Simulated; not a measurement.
# VClO: which magnetic order is lowest, part 2 of 2

Aim: find out whether VClO carries moments, and which collinear order costs least.

Plane-wave spin-polarised DFT; first run at PBEsol with U = 3.2 eV on V d; each input names its own settings.

So far, largest site moment (μB): step 2 (order 1, typed as ferro ++) 1.53; step 3 (order 2, typed as antiferro q=(1/2,1/2,0) +−+−) 1.51.

## (4) Run 3 (antiferro q=(1/2,0,0) +−+−)

Level of this step: PBEsol with U = 3.2 eV on V d; plane-wave spin-polarised DFT, collinear, default PAW files, self-consistent single point.

A self-consistent run from these starting moments shows which magnetic state they lead to.

To compare like with like, the orbital state of the lowest run so far is carried over.

This order needs a doubled cell of 12 atoms.

This run holds the same structure in another cell (b 5.018 → 3.780 Å, γ 48.9 → 90.0°).

input.yaml reads:

```yaml
crystal:
  lattice:
    - [6.6, 0.0, 0.0]
    - [0.0, 3.78, 0.0]
    - [0.0, 0.0, 7.91]
  atoms:
    - { symbol: V, position: [0.0, 0.5, 0.1148], spin: 2.0 }
    - { symbol: V, position: [0.5, 0.5, 0.1148], spin: -2.0 }
    - { symbol: V, position: [0.25, 0.0, 0.8852], spin: 2.0 }
    - { symbol: V, position: [0.75, 0.0, 0.8852], spin: -2.0 }
    - { symbol: Cl, position: [0.25, 0.5, 0.3279] }
    - { symbol: Cl, position: [0.75, 0.5, 0.3279] }
    - { symbol: Cl, position: [0.0, 0.0, 0.6721] }
    - { symbol: Cl, position: [0.5, 0.0, 0.6721] }
    - { symbol: O, position: [0.25, 0.5, 0.9542] }
    - { symbol: O, position: [0.75, 0.5, 0.9542] }
    - { symbol: O, position: [0.0, 0.0, 0.0458] }
    - { symbol: O, position: [0.5, 0.0, 0.0458] }
magnetization:
  spin_polarized: true
kpoints:
  mp_grid: { grid: [5, 8, 4] }
hamiltonian:
  xc: pbesol
  hubbard:
    occupation_matrices:
      a0_more:
        matrix:
          - [0.9222, 0.0, 0.0, -0.2084, -0.0002]
          - [0.0, 0.2688, -0.0007, 0.0, 0.0]
          - [0.0, -0.0007, 0.1403, 0.0, 0.0]
          - [-0.2084, 0.0, 0.0, 0.3256, 0.0003]
          - [-0.0002, 0.0, 0.0, 0.0003, 0.9908]
      a0_less:
        matrix:
          - [0.0957, 0.0, 0.0, 0.0611, -0.0001]
          - [0.0, 0.2104, -0.0003, 0.0, 0.0]
          - [0.0, -0.0003, 0.1024, 0.0, 0.0]
          - [0.0611, 0.0, 0.0, 0.1858, -0.0004]
          - [-0.0001, 0.0, 0.0, -0.0004, 0.077]
      a1_more:
        matrix:
          - [0.9222, 0.0, 0.0, -0.2084, -0.0002]
          - [0.0, 0.2688, -0.0007, 0.0, 0.0]
          - [0.0, -0.0007, 0.1403, 0.0, 0.0]
          - [-0.2084, 0.0, 0.0, 0.3256, 0.0003]
          - [-0.0002, 0.0, 0.0, 0.0003, 0.9908]
      a1_less:
        matrix:
          - [0.0957, 0.0, 0.0, 0.0611, -0.0001]
          - [0.0, 0.2104, -0.0003, 0.0, 0.0]
          - [0.0, -0.0003, 0.1024, 0.0, 0.0]
          - [0.0611, 0.0, 0.0, 0.1858, -0.0004]
          - [-0.0001, 0.0, 0.0, -0.0004, 0.077]
    sites:
      - { site: 0, l: d, u_eff: 3.2, starting_ns: [{ spin: up, occupation_matrix: a0_more }, { spin: down, occupation_matrix: a0_less }] }
      - { site: 1, l: d, u_eff: 3.2, starting_ns: [{ spin: up, occupation_matrix: a0_less }, { spin: down, occupation_matrix: a0_more }] }
      - { site: 2, l: d, u_eff: 3.2, starting_ns: [{ spin: up, occupation_matrix: a1_more }, { spin: down, occupation_matrix: a1_less }] }
      - { site: 3, l: d, u_eff: 3.2, starting_ns: [{ spin: up, occupation_matrix: a1_less }, { spin: down, occupation_matrix: a1_more }] }
scf:
  occupations: { method: fermi_dirac, width: 0.1 }
  lower_state_search: "off"
checkpoint:
  write: ground.run
  compress: false
  write_wavefunctions: false
  write_every: 100000
```

Started as:

```sh
$ dft run input.yaml --threads 8 --pin off --max-ram 15360MiB --backend cpu --events-out ev --progress --plain --runs-dir out
```

Numbers of over 12 decimals in the logs are rounded to 6 here.

The program printed:

```text
[...]
Free energy (F): -18031.210721 eV
[...]
Internal energy: -18031.210413 eV  (E = F + TS)
E sigma→0 (E₀):  -18031.210567 eV
Entropy (-TS):   -0.000308 eV (-0.026 meV/atom)
Fermi energy:    7.113076 eV
[...]
--- Specified on-site occupations, and those of the state reported ---
  electrons in the specified blocks: 13.2760 specified, 13.2666 found
[...]
Occupation matrices written to <dir>
[key lines of the parts left out:]
SCF converged after 19 iterations
Magnetization: -0.0000 μB (52.0000 up, 52.0000 down)
```

Elapsed: 33 s, on 8 threads of Arm Neoverse V2, shared host; peak memory 2.2 GiB; 4.4 min of CPU time.

Site moment by atom:

| atom | site moment (μB) |
| --- | --- |
| V1 | 1.51 |
| V2 | -1.51 |
| V3 | 1.51 |
| V4 | -1.51 |
| Cl5 | 0.00 |
| Cl6 | 0.00 |
| Cl7 | 0.00 |
| Cl8 | 0.00 |
| O9 | -0.01 |
| O10 | 0.01 |
| O11 | -0.01 |
| O12 | 0.01 |

The run ends antiferromagnetic, with moments up to 1.51 μB, 0.412 meV an atom above the first run in free energy.

## (5) Start 4: antiferro +−

A self-consistent run from these starting moments shows which magnetic state they lead to.

To compare like with like, the orbital state of the lowest run so far is carried over.

input.yaml reads:

```yaml
crystal:
  lattice:
    - [3.3, 0.0, 0.0]
    - [0.0, 3.78, 0.0]
    - [0.0, 0.0, 7.91]
  atoms:
    - { symbol: V, position: [0.0, 0.5, 0.1148], spin: 2.0 }
    - { symbol: V, position: [0.5, 0.0, 0.8852], spin: -2.0 }
    - { symbol: Cl, position: [0.5, 0.5, 0.3279] }
    - { symbol: Cl, position: [0.0, 0.0, 0.6721] }
    - { symbol: O, position: [0.5, 0.5, 0.9542] }
    - { symbol: O, position: [0.0, 0.0, 0.0458] }
magnetization:
  spin_polarized: true
kpoints:
  mp_grid: { grid: [10, 8, 4] }
hamiltonian:
  xc: pbesol
  hubbard:
    occupation_matrices:
      a0_more:
        matrix:
          - [0.9222, 0.0, 0.0, -0.2084, -0.0002]
          - [0.0, 0.2688, -0.0007, 0.0, 0.0]
          - [0.0, -0.0007, 0.1403, 0.0, 0.0]
          - [-0.2084, 0.0, 0.0, 0.3256, 0.0003]
          - [-0.0002, 0.0, 0.0, 0.0003, 0.9908]
      a0_less:
        matrix:
          - [0.0957, 0.0, 0.0, 0.0611, -0.0001]
          - [0.0, 0.2104, -0.0003, 0.0, 0.0]
          - [0.0, -0.0003, 0.1024, 0.0, 0.0]
          - [0.0611, 0.0, 0.0, 0.1858, -0.0004]
          - [-0.0001, 0.0, 0.0, -0.0004, 0.077]
      a1_more:
        matrix:
          - [0.9222, 0.0, 0.0, -0.2084, -0.0002]
          - [0.0, 0.2688, -0.0007, 0.0, 0.0]
          - [0.0, -0.0007, 0.1403, 0.0, 0.0]
          - [-0.2084, 0.0, 0.0, 0.3256, 0.0003]
          - [-0.0002, 0.0, 0.0, 0.0003, 0.9908]
      a1_less:
        matrix:
          - [0.0957, 0.0, 0.0, 0.0611, -0.0001]
          - [0.0, 0.2104, -0.0003, 0.0, 0.0]
          - [0.0, -0.0003, 0.1024, 0.0, 0.0]
          - [0.0611, 0.0, 0.0, 0.1858, -0.0004]
          - [-0.0001, 0.0, 0.0, -0.0004, 0.077]
    sites:
      - { site: 0, l: d, u_eff: 3.2, starting_ns: [{ spin: up, occupation_matrix: a0_more }, { spin: down, occupation_matrix: a0_less }] }
      - { site: 1, l: d, u_eff: 3.2, starting_ns: [{ spin: up, occupation_matrix: a1_less }, { spin: down, occupation_matrix: a1_more }] }
scf:
  occupations: { method: fermi_dirac, width: 0.1 }
  lower_state_search: "off"
checkpoint:
  write: ground.run
  compress: false
  write_wavefunctions: false
  write_every: 100000
```

The program printed:

```text
[...]
Crystal: 6 atoms, lattice volume = 98.669 Å³
Basis set: ecut = 420 eV, 1957 PW (Γ)
Bands: 34, of which v1, the nominal top of the filled ones, is band 26 counted from 1 (25 counted from 0)
Symmetry: 2 space group operations
k-points: 126 of 320 (time reversal used)
[...]
Starting moments: Σ|m| = 4 μB on 2 of 6 sites
[...]
Free energy (F): -9015.579795 eV
[...]
Internal energy: -9015.579533 eV  (E = F + TS)
E sigma→0 (E₀):  -9015.579664 eV
Entropy (-TS):   -0.000262 eV (-0.044 meV/atom)
Fermi energy:    7.113414 eV
[...]
--- Specified on-site occupations, and those of the state reported ---
  electrons in the specified blocks: 6.6380 specified, 6.6294 found
[...]
Occupation matrices written to <dir>
[key lines of the parts left out:]
SCF converged after 16 iterations
Magnetization: 0.0000 μB (26.0000 up, 26.0000 down)
```

Run time: 15 s. Hardware: 8 threads; peak memory 1 GiB.

The run ends antiferromagnetic, with moments up to 1.51 μB, 4.67 meV an atom above the first run in free energy.

## (6) Run 5 (antiferro q=(0,1/2,0) +−+−)

The shells start from the occupation matrices of the lowest run so far, in the hope that the orders share one orbital state.

The cell is doubled to 12 atoms to hold this order.

Edit input.yaml of step 5 so:

```diff
@@ -3,11 +3,17 @@
     - [3.3, 0.0, 0.0]
-    - [0.0, 3.78, 0.0]
+    - [0.0, 7.56, 0.0]
     - [0.0, 0.0, 7.91]
   atoms:
-    - { symbol: V, position: [0.0, 0.5, 0.1148], spin: 2.0 }
-    - { symbol: V, position: [0.5, 0.0, 0.8852], spin: -2.0 }
-    - { symbol: Cl, position: [0.5, 0.5, 0.3279] }
+    - { symbol: V, position: [0.0, 0.25, 0.1148], spin: 2.0 }
+    - { symbol: V, position: [0.0, 0.75, 0.1148], spin: -2.0 }
+    - { symbol: V, position: [0.5, 0.0, 0.8852], spin: 2.0 }
+    - { symbol: V, position: [0.5, 0.5, 0.8852], spin: -2.0 }
+    - { symbol: Cl, position: [0.5, 0.25, 0.3279] }
+    - { symbol: Cl, position: [0.5, 0.75, 0.3279] }
     - { symbol: Cl, position: [0.0, 0.0, 0.6721] }
-    - { symbol: O, position: [0.5, 0.5, 0.9542] }
+    - { symbol: Cl, position: [0.0, 0.5, 0.6721] }
+    - { symbol: O, position: [0.5, 0.25, 0.9542] }
+    - { symbol: O, position: [0.5, 0.75, 0.9542] }
     - { symbol: O, position: [0.0, 0.0, 0.0458] }
+    - { symbol: O, position: [0.0, 0.5, 0.0458] }
 magnetization:
@@ -15,3 +21,3 @@
 kpoints:
-  mp_grid: { grid: [10, 8, 4] }
+  mp_grid: { grid: [10, 4, 4] }
 hamiltonian:
@@ -50,3 +56,5 @@
       - { site: 0, l: d, u_eff: 3.2, starting_ns: [{ spin: up, occupation_matrix: a0_more }, { spin: down, occupation_matrix: a0_less }] }
-      - { site: 1, l: d, u_eff: 3.2, starting_ns: [{ spin: up, occupation_matrix: a1_less }, { spin: down, occupation_matrix: a1_more }] }
+      - { site: 1, l: d, u_eff: 3.2, starting_ns: [{ spin: up, occupation_matrix: a0_less }, { spin: down, occupation_matrix: a0_more }] }
+      - { site: 2, l: d, u_eff: 3.2, starting_ns: [{ spin: up, occupation_matrix: a1_more }, { spin: down, occupation_matrix: a1_less }] }
+      - { site: 3, l: d, u_eff: 3.2, starting_ns: [{ spin: up, occupation_matrix: a1_less }, { spin: down, occupation_matrix: a1_more }] }
 scf:
```

The program printed:

```text
[...]
Crystal: 12 atoms, lattice volume = 197.339 Å³
Basis set: ecut = 420 eV, 3877 PW (Γ)
Bands: 68, of which v1, the nominal top of the filled ones, is band 52 counted from 1 (51 counted from 0)
Symmetry: 2 space group operations
k-points: 84 of 160
[...]
Starting moments: Σ|m| = 8 μB on 4 of 12 sites
[...]
Free energy (F): -18031.238465 eV
[...]
Internal energy: -18031.238306 eV  (E = F + TS)
E sigma→0 (E₀):  -18031.238386 eV
Entropy (-TS):   -0.000160 eV (-0.013 meV/atom)
Fermi energy:    7.078056 eV
[...]
--- Specified on-site occupations, and those of the state reported ---
  electrons in the specified blocks: 13.2760 specified, 13.2757 found
[...]
Occupation matrices written to <dir>
[key lines of the parts left out:]
SCF converged after 16 iterations
Magnetization: 0.0000 μB (52.0000 up, 52.0000 down)
```

Elapsed: 13 s, on 8 threads; peak memory 2.1 GiB; 1.7 min of CPU time.

The run ends antiferromagnetic, with moments up to 1.52 μB, 1.90 meV an atom below the first run in free energy.

## (7) Start 6: ferro ++

The same order again, its shells started from the orbital state of the lowest run.

input.yaml reads:

```yaml
crystal:
  lattice:
    - [3.3, 0.0, 0.0]
    - [0.0, 3.78, 0.0]
    - [0.0, 0.0, 7.91]
  atoms:
    - { symbol: V, position: [0.0, 0.5, 0.1148], spin: 2.0 }
    - { symbol: V, position: [0.5, 0.0, 0.8852], spin: 2.0 }
    - { symbol: Cl, position: [0.5, 0.5, 0.3279] }
    - { symbol: Cl, position: [0.0, 0.0, 0.6721] }
    - { symbol: O, position: [0.5, 0.5, 0.9542] }
    - { symbol: O, position: [0.0, 0.0, 0.0458] }
magnetization:
  spin_polarized: true
kpoints:
  mp_grid: { grid: [10, 8, 4] }
hamiltonian:
  xc: pbesol
  hubbard:
    occupation_matrices:
      a0_more:
        matrix:
          - [0.9222, 0.0, 0.0, -0.2084, -0.0002]
          - [0.0, 0.2688, -0.0007, 0.0, 0.0]
          - [0.0, -0.0007, 0.1403, 0.0, 0.0]
          - [-0.2084, 0.0, 0.0, 0.3256, 0.0003]
          - [-0.0002, 0.0, 0.0, 0.0003, 0.9908]
      a0_less:
        matrix:
          - [0.0957, 0.0, 0.0, 0.0611, -0.0001]
          - [0.0, 0.2104, -0.0003, 0.0, 0.0]
          - [0.0, -0.0003, 0.1024, 0.0, 0.0]
          - [0.0611, 0.0, 0.0, 0.1858, -0.0004]
          - [-0.0001, 0.0, 0.0, -0.0004, 0.077]
      a1_more:
        matrix:
          - [0.9222, 0.0, 0.0, -0.2084, -0.0002]
          - [0.0, 0.2688, -0.0007, 0.0, 0.0]
          - [0.0, -0.0007, 0.1403, 0.0, 0.0]
          - [-0.2084, 0.0, 0.0, 0.3256, 0.0003]
          - [-0.0002, 0.0, 0.0, 0.0003, 0.9908]
      a1_less:
        matrix:
          - [0.0957, 0.0, 0.0, 0.0611, -0.0001]
          - [0.0, 0.2104, -0.0003, 0.0, 0.0]
          - [0.0, -0.0003, 0.1024, 0.0, 0.0]
          - [0.0611, 0.0, 0.0, 0.1858, -0.0004]
          - [-0.0001, 0.0, 0.0, -0.0004, 0.077]
    sites:
      - { site: 0, l: d, u_eff: 3.2, starting_ns: [{ spin: up, occupation_matrix: a0_more }, { spin: down, occupation_matrix: a0_less }] }
      - { site: 1, l: d, u_eff: 3.2, starting_ns: [{ spin: up, occupation_matrix: a1_more }, { spin: down, occupation_matrix: a1_less }] }
scf:
  occupations: { method: fermi_dirac, width: 0.1 }
  lower_state_search: "off"
checkpoint:
  write: ground.run
  compress: false
  write_wavefunctions: false
  write_every: 100000
```

The program printed:

```text
[...]
Crystal: 6 atoms, lattice volume = 98.669 Å³
Basis set: ecut = 420 eV, 1957 PW (Γ)
Bands: 34, of which v1, the nominal top of the filled ones, is band 26 counted from 1 (25 counted from 0)
Symmetry: 4 space group operations
k-points: 126 of 320
[...]
Starting moments: Σ|m| = 4 μB on 2 of 6 sites
[...]
Free energy (F): -9015.607832 eV
[...]
Internal energy: -9015.607536 eV  (E = F + TS)
E sigma→0 (E₀):  -9015.607684 eV
Entropy (-TS):   -0.000296 eV (-0.049 meV/atom)
Fermi energy:    7.077439 eV
[...]
--- Specified on-site occupations, and those of the state reported ---
  electrons in the specified blocks: 6.6380 specified, 6.6365 found
[...]
Occupation matrices written to <dir>
[key lines of the parts left out:]
SCF converged after 15 iterations
Magnetization: 4.0000 μB (28.0000 up, 24.0000 down)
```

The job ended after 8.1 s (8 threads; peak memory 1 GiB; 60 s of CPU time).

The run ends ferromagnetic, with moments up to 1.53 μB.

It ends on the same state as the earlier run of this order.

## (8) The states side by side

Lowest of the starts tried; no proof of the ground state. Ranking, by row:

| typed order | final state | order kept | energy over the lowest (meV an atom) | energy (meV a magnetic atom) | largest moment (μB) | net moment (μB a cell) | atoms |
| --- | --- | --- | --- | --- | --- | --- | --- |
| antiferro q=(1/2,1/2,0) +-+- | antiferromagnetic | yes | 0 | 0 | 1.51 | 0 | 12 |
| antiferro q=(0,1/2,0) +-+- | antiferromagnetic | yes | 1.817 | 5.451 | 1.522 | 0 | 12 |
| ferro ++ | ferromagnetic | yes | 3.717 | 11.15 | 1.531 | 4 | 6 |
| antiferro q=(1/2,0,0) +-+- | antiferromagnetic | yes | 4.129 | 12.39 | 1.508 | 0 | 12 |
| antiferro +- | antiferromagnetic | yes | 8.39 | 25.17 | 1.507 | 0 | 6 |

## (9) Check by the couplings

Couplings from a run on the lowest state (constrained moments), the nearest shells, then any above a tenth of the largest J:

| pair | distance (Å) | mean J (meV) | range within the shell (meV) |
| --- | --- | --- | --- |
| V–V | 3.10 | 1.68 | 0.49 |
| V–V | 3.30 | -1.56 | 0 |
| V–V | 3.78 | -3.13 | 0 |
| V–V | 5.02 | -0.0210 | 0.016 |
| V–V | 5.60 | 0.0552 | 0.0052 |
| V–V | 6.18 | 0.179 | 0.012 |
| V–V | 6.59 | 0.0062 | 0 |
| V–V | 6.60 | -0.153 | 0 |

With E = −Σ J e·e over ordered pairs, summed pair by pair out to 10.30 Å, the orders cost (meV a magnetic atom):

| typed order | self-consistent | from the couplings |
| --- | --- | --- |
| antiferro q=(1/2,1/2,0) +-+- | 0.0 | 0.0 |
| antiferro q=(0,1/2,0) +-+- | 5.5 | 7.1 |
| ferro ++ | 11.2 | 12.1 |
| antiferro q=(1/2,0,0) +-+- | 12.4 | 13.4 |
| antiferro +- | 25.2 | 27.5 |

## (10) What came out

| Quantity | Value |
| --- | --- |
| lowest state found | antiferromagnetic (typed antiferro q=(1/2,1/2,0) +−+−) |
| largest site moment in that state | 1.51 μB |
| net moment a cell in that state | 0 μB |
| next state | antiferromagnetic, 5.45 meV a magnetic atom higher |

**Reading.** Of the runs that finished, the antiferromagnetic state from the start «antiferro q=(1/2,1/2,0) +−+−» lies lowest, with moments up to 1.51 μB, 5.5 meV a magnetic atom below the next, another antiferromagnetic state. The moments on V change by no more than 2 % between the orders, so they keep their size. A coupling run on the lowest state with moments reads a negative rotation (-0.031 meV a cell at q = (0.00, 0.00, -0.50) of its cell, a point of a coarse mesh), so another order, collinear or not, may lie lower; for orders in the ranking the self-consistent energies outweigh this reading. The couplings rank the orders as the self-consistent runs do; the largest miss is 2.35 meV, on an order at 25.2 meV.

**Limits.** The k meshes of the cells are not all equivalent, which blurs small differences. Only 5 distinct collinear end states were compared; further patterns, canted and longer-period orders are not in the ranking. The cell is a database entry; whether it is the phase that this substance takes at low temperature was not checked, so the results belong to this structure alone. The program's own search for lower states was off in the run that this rests on.

[Logs and program files are shortened in this print: banners, set-up blocks, solver, clock and traceback lines can be left out without a mark of their own.]

[Logs are printed without paths, hosts, clocks, repeated set-up lines and the standing remarks that a program may print on its own settings, such as how far it seeks lower states.]

[Hosts, paths, dates, database ids (printed as entryN), source tags and the programs' standing remarks are cut or masked in the printed files.]

[Where a cell is said to come from a database of computed structures, the database is the Materials Project.]
